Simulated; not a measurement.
# Where V_O (site 2) puts its levels in the gap of B2O3 (Cmc2_1)

Aim: at which Fermi levels does V_O (site 2) in B2O3 (Cmc2_1) change its charge? The model is a cell of 80 host atoms with 1 O taken out.

Program: an electronic-structure code. Level of theory: place-levels on PBEsol runs: charge-transition levels and formation energies with image-charge correction and potential alignment at the atomic sites. Results are calculated unless marked as measured.

This is a report of a sequence of runs, with most program output left out.

### 1. Set-up

The cell holds 79 atoms: 32 B and 47 O. Its edges and angles: a = 9.090 Å, b = 9.090 Å, c = 8.269 Å, α = 90.0°, β = 90.0°, γ = 61.2°. It derives from B2O3 (space group Cmc2_1). Nearest the centre at fractional (0.540, 0.670, 0.459): B61 at 1.50 Å, B72 at 1.51 Å, B32 at 1.51 Å, O75 at 2.37 Å, O69 at 2.39 Å, O79 at 2.39 Å, O49 at 2.40 Å, O29 at 2.40 Å.

Screening for the image-charge correction: ε∞ = (3.12, 2.97, 3.02), ε0 = (6.32, 6.24, 6.26), computed on the host (DFPT, PBEsol).

The cell's shortest repeat is 8.3 Å.

### 2. The runs of each charge state

A transition level is the Fermi level at which two charge states cost the same, so each charge needs its own total energy, at its own relaxed structure.

Each atom starts 0.05 Å or so off its site in a random direction. Forces are taken at one point at (¼, ¼, ¼). The cell holds 1 electron more than the neutral one, with a uniform background that keeps it neutral on the whole. The electron count is odd, so at least one spin is unpaired; this run locks the moment at 1 μB.

One state's input; the others differ in charge, spin, start and seed, and in occupations where the table says so.

The input, qm1_M1.relax/input.yaml:

```yaml
crystal:
  lattice:
    - [3.91306826, -2.31212515, 0.0]
    - [3.91306826, 2.31212515, 0.0]
    - [0.0, 0.0, 4.13440522]
  atoms:
    - { symbol: B, position: [0.0063255, 0.32394845, 0.567691] }
    - { symbol: B, position: [0.9936745, 0.67605155, 0.067691] }
    - { symbol: B, position: [0.32394845, 0.0063255, 0.067691] }
    - { symbol: B, position: [0.67605155, 0.9936745, 0.567691] }
    - { symbol: O, position: [0.75518604, 0.24481396, 0.50001086] }
    - { symbol: O, position: [0.24481396, 0.75518604, 1.086e-05] }
    - { symbol: O, position: [0.92088681, 0.66030242, 0.41860456] }
    - { symbol: O, position: [0.07911319, 0.33969758, 0.91860456] }
    - { symbol: O, position: [0.66030242, 0.92088681, 0.91860456] }
    - { symbol: O, position: [0.33969758, 0.07911319, 0.41860456] }
  supercell: [2, 2, 2]
  defects: [{ vacancy: 67 }]
total_charge: -1
basis:
  ecutwfc: 420
  xc_grid: 2
hamiltonian:
  xc: pbesol
kpoints:
  mp_grid: { grid: [1, 1, 1], shift: [0.25, 0.25, 0.25] }
magnetization:
  spin_polarized: true
  initial_magnetization: 1
  spin_locking: { lock_magnetization: hard }
scf:
  occupations: { method: fixed }
  max_iter: 80
output:
  forces: true
  charged_corrections: { epsilon: [3.12, 2.97, 3.02], static_epsilon: [6.32, 6.24, 6.26] }
relax:
  f_tol: 0.01
  max_steps: 80
  random_displacement: { amplitude: 0.05, seed: 7653 }
checkpoint:
  write: "../qm1_M1.relax.run"
  compress: false
  write_wavefunctions: true
  write_every: 100000
```

Launch:

```bash
$ dft run input.yaml --threads 2 --pin off --max-ram 3768MiB --backend cpu --events-out ev --progress --plain --runs-dir out
```

The run of this state that the levels use, under PBEsol:

The input, qm1_M1.point/input.yaml:

```yaml
crystal:
  checkpoint: "../qm1_M1.relax.run"
  host: checkpoint
total_charge: -1
basis:
  ecutwfc: 420
  xc_grid: 2
hamiltonian:
  xc: pbesol
kpoints:
  mp_grid: { grid: [1, 1, 1], shift: [0.25, 0.25, 0.25] }
magnetization:
  spin_polarized: true
  initial_magnetization: 1
  spin_locking: { lock_magnetization: hard }
scf:
  occupations: { method: fixed }
  max_iter: 80
output:
  forces: true
  eigenvalues: true
  charged_corrections:
    epsilon: [3.12, 2.97, 3.02]
    static_epsilon: [6.32, 6.24, 6.26]
    defect_position: [0.539439, 0.669738, 0.459207]
  eigenstates: { localisation: true }
  populations: true
  efg: {}
  band_densities: [{ bands: [v1, v1] }, { bands: [c1, c1] }]
  write_density: true
  write_potential: true
  volumetric_format: npy
checkpoint:
  read: "../qm1_M1.relax.run"
  write: "../qm1_M1.point.run"
  compress: false
  write_wavefunctions: false
  write_every: 100000
```

Relaxations under PBEsol at one point at (¼, ¼, ¼); times on 2 threads of Arm Neoverse V2, shared host:

```tsv
charge	moment (μB)	occupations	outcome	steps	largest displacement against the far atoms (Å)	time
−1	1	fixed	converged	14	0.61	4.8 min
0	0	fixed	converged	11	0.17	97 s
+1	1	fixed	converged	8	0.22	2.8 min
+2	0	fixed	converged	8	0.48	86 s
```

Single points under PBEsol at one point at (¼, ¼, ¼); times on 2 threads of Arm Neoverse V2, shared host:

```tsv
charge	moment (μB)	occupations	outcome	time
−1	1	fixed	converged	36 s
0	0	fixed	converged	13 s
+1	1	fixed	converged	34 s
+2	0	fixed	converged	13 s
```

Distances (Å) from the ideal centre to the nearest atoms after relaxation with PBEsol:

```tsv
charge	moment (μB)	1.	2.	3.	4.	5.	6.
−1	1	B 0.97	B 1.44	B 1.44	O 2.19	O 2.27	O 2.31
0	0	B 1.37	B 1.43	B 1.45	O 2.29	O 2.32	O 2.33
+1	1	B 1.60	B 1.71	B 1.73	O 2.35	O 2.36	O 2.36
+2	0	B 1.89	B 1.93	B 2.00	O 2.31	O 2.35	O 2.36
```

### 3. Placing the levels, PBEsol

A charged cell interacts with its images and the background, and its potential has another zero than the host's. place-levels removes the first by a point-charge model, screened by the static dielectric constant since the ions have relaxed around the charge, and the second by comparing potentials at atoms far from the defect.

The host is a run of the defect-free crystal in the same cutoffs, grids and k-points, so that basis and sampling errors cancel in part in the differences. The host is run in a cell of 10 atoms on a matching mesh. Its band edges are searched through the zone by a band path, so the gap is smaller than, or equal to, that on the mesh. Chemical potentials are energies per atom of O (O2 molecule), run with the same functional and cutoff.

The input, levels.point.yaml:

```yaml
host:
  run: host.point.run
states: [qm1_M1.point.run, q0.point.run, qp1_M1.point.run, qp2.point.run]
geometry_from:
  qm1_M1.point.run: qm1_M1.relax.run
  q0.point.run: q0.relax.run
  qp1_M1.point.run: qp1_M1.relax.run
  qp2.point.run: qp2.relax.run
  host.point.run: host.relax.run
chemical_potentials:
  O:
    energy: -558.282649
    dataset: "<sha256 of the dataset>"
```

Launch:

```bash
$ dft place-levels levels.point.yaml -- --threads 2 --pin off --max-ram 3768MiB
```

Wall time 0.23 s (2 threads of Arm Neoverse V2, shared host).

Under PBEsol the gap is 8.41 eV, (+2/+1) 2.67, (+1/0) 2.02, (0/−1) 5.38 eV; the steps are inverted, so the lowest state changes at (+2/0) 2.35 eV.

Levels between the charges placed, in eV above the valence top:

```tsv
	gap (eV)	(+2/+1)	(+1/0)	(0/−1)
PBEsol	8.41	2.67	2.02	5.38
```

Corrections by state:

```tsv
charge	moment (μB)	image terms and alignment (eV)	band filling (eV)	ε used	over the lowest of its charge, as the program ranks them, band filling apart (eV)
+2	0.0	0.916	-	principal values (6.24, 6.26, 6.32)	0.000
+1	1.0	0.146	-	principal values (6.24, 6.26, 6.32)	0.000
0	0.0	0.000	-	-	0.000
−1	1.0	0.492	-	principal values (6.24, 6.26, 6.32)	0.000
```

From the program's caveats on the states, each cut to its opening words:

- charge +2, +1 (1 μB), −1 (1 μB): how wide its charge is, is not read beside other atoms or cores, and a band state would take no correction
- charge +2: its displacements don't fall off away from the defect: farther atoms stand 0.025 Å off the host's places
- charge +1 (1 μB): its displacements don't fall off away from the defect: farther atoms stand 0.01 Å off the host's places

Chemical potentials of the elements' reference phases, run alike. Formation energies (elemental references), with the Fermi level at the valence top and at the conduction bottom (gap 8.41 eV):

```tsv
charge	at valence top (eV)	at conduction bottom (eV)	correction included (eV)
+2	2.16	18.99	0.92
+1	4.84	13.25	0.15
0	6.86	6.86	0.00
−1	12.24	3.82	0.49
```

| Fermi level (eV) | lowest formation energy (eV) |
| --- | --- |
| 0.00 | 2.16 |
| 0.76 | 3.69 |
| 1.53 | 5.22 |
| 2.29 | 6.75 |
| 3.06 | 6.86 |
| 3.82 | 6.86 |
| 4.59 | 6.86 |
| 5.36 | 6.86 |
| 6.12 | 6.12 |
| 6.89 | 5.35 |
| 7.65 | 4.59 |
| 8.41 | 3.82 |

### 4. Placing the levels, LDA

LDA on the same structure is run to see how far the result rests on the functional, though not on the errors that semilocal functionals share.

The input, qm1_M1.lda/input.yaml:

```yaml
crystal:
  checkpoint: "../qm1_M1.relax.run"
  host: checkpoint
total_charge: -1
basis:
  ecutwfc: 420
  xc_grid: 2
hamiltonian:
  xc: lda
kpoints:
  mp_grid: { grid: [1, 1, 1], shift: [0.25, 0.25, 0.25] }
magnetization:
  spin_polarized: true
  initial_magnetization: 1
  spin_locking: { lock_magnetization: hard }
scf:
  occupations: { method: fermi_dirac, width: 0.01 }
  max_iter: 80
output:
  forces: true
  eigenvalues: true
  charged_corrections:
    epsilon: [3.12, 2.97, 3.02]
    static_epsilon: [6.32, 6.24, 6.26]
    defect_position: [0.539439, 0.669738, 0.459207]
checkpoint:
  write: "../qm1_M1.lda.run"
  compress: false
  write_wavefunctions: false
  write_every: 100000
```

Wall time 42 s (2 threads); peak memory 1.8 GiB.

The input, levels.lda.yaml:

```yaml
host:
  run: host.lda.run
states: [qm1_M1.lda.run, q0.lda.run, qp1_M1.lda.run, qp2.lda.run]
geometry_from:
  qm1_M1.lda.run: qm1_M1.relax.run
  q0.lda.run: q0.relax.run
  qp1_M1.lda.run: qp1_M1.relax.run
  qp2.lda.run: qp2.relax.run
  host.lda.run: host.relax.run
chemical_potentials:
  O:
    energy: -552.351713
    dataset: "<sha256 of the dataset>"
```

Launch:

```bash
$ dft place-levels levels.lda.yaml -- --threads 2 --pin off --max-ram 3768MiB
```

Wall time 0.22 s (2 threads).

Under LDA the gap is 8.34 eV, (+2/+1) 2.78, (+1/0) 2.09, (0/−1) 5.49 eV; the steps are inverted, so the lowest state changes at (+2/0) 2.43 eV; the stage before (PBEsol) gave a gap of 8.41 eV and levels within 0.11 eV of these.

### 5. What a wrong or other choice does

The levels are placed again with one choice changed, to see how much they rest on it.

levels.try1.yaml is levels.point.yaml with these lines changed:

```diff
+epsilon: 4.04
+static_epsilon: 8.34
```

Launch:

```bash
$ dft place-levels levels.try1.yaml -- --threads 2 --pin off --max-ram 3768MiB
```

Run time: 0.22 s. Hardware: 2 threads of Arm Neoverse V2, shared host.

The change: single dielectric constants in place of the tensors, a third over their means.

Levels in eV above the valence top; the changed ones are not the defect's:

```tsv
	gap (eV)	(+2/+1)	(+1/0)	(0/−1)
changed	8.41	2.87	2.08	5.32
as set up	8.41	2.67	2.02	5.38
```

The largest shift is 0.19 eV.

### 6. Side by side

Levels between neighbouring charges, in eV above each run's own valence top:

```tsv
	gap (eV)	(+2/+1)	(+1/0)	(0/−1)	CPU time a state at this stage (restarts are quicker than cold starts)
PBEsol, (¼, ¼, ¼)	8.41	2.67	2.02	5.38	47 s
LDA on PBEsol structures, (¼, ¼, ¼)	8.34	2.78	2.09	5.49	57 s
```

### 7. What came out

```
gap of the host                                                             : 8.41 eV (PBEsol)
level (plus 2/plus 1)                                                       : 2.67 eV above the valence top, not a change between lowest states
level (plus 1/0)                                                            : 2.02 eV above the valence top, not a change between lowest states
level (0/minus 1)                                                           : 5.38 eV above the valence top
level (plus 2/0)                                                            : 2.35 eV above the valence top
lowest of the charges placed, just above the valence top (0.02 eV)          : +2
lowest of the charges placed, just below the conduction bottom (0.02 eV)    : −1
lowest formation energy at mid-gap of the charges run, elemental references : 6.86 eV
```

In words: Of the charges placed (−1, 0, +1 and +2), the lowest changes at 2.35 eV (+2/0) and 5.38 eV (0/−1) above the valence top, in a gap of 8.41 eV. (+2/0) passes over charge +1, which lies 0.33 eV above the two there; a lower structure or spin state of it, if missed, would change that. Charges above +2 and below −1 were not placed, so these runs say nothing of levels that involve them. States placed: +2 at 0 μB; +1 at 1 μB; 0 at 0 μB; −1 at 1 μB. Other spin states or structures, where not listed, weren't placed. Keep in mind: one k-point off the zone centre stands for the whole zone; the images are only 8.3 Å apart; PBEsol makes the gap too small and tends to spread out bound carriers; where a gas molecule sets a chemical potential or the host's formation energy, its binding is uncorrected.

[Logs are printed without paths, hosts, clocks, repeated set-up lines and the standing remarks that a program may print on its own settings, such as how far it seeks lower states.]

[Hosts, paths, dates, database ids (printed as entryN), source tags and the programs' standing remarks are cut or masked in the printed files.]

[Where a table of states has a column of steps, it counts the stored structures, which are thinned; the runs took as many ionic steps or more.]

[A defect's name tells the site on which it was built; relaxed atoms can leave that site.]

[For some hosts the program warned that the k-mesh of the response run may be too coarse for force constants and the static dielectric constant; such warnings are not shown here.]
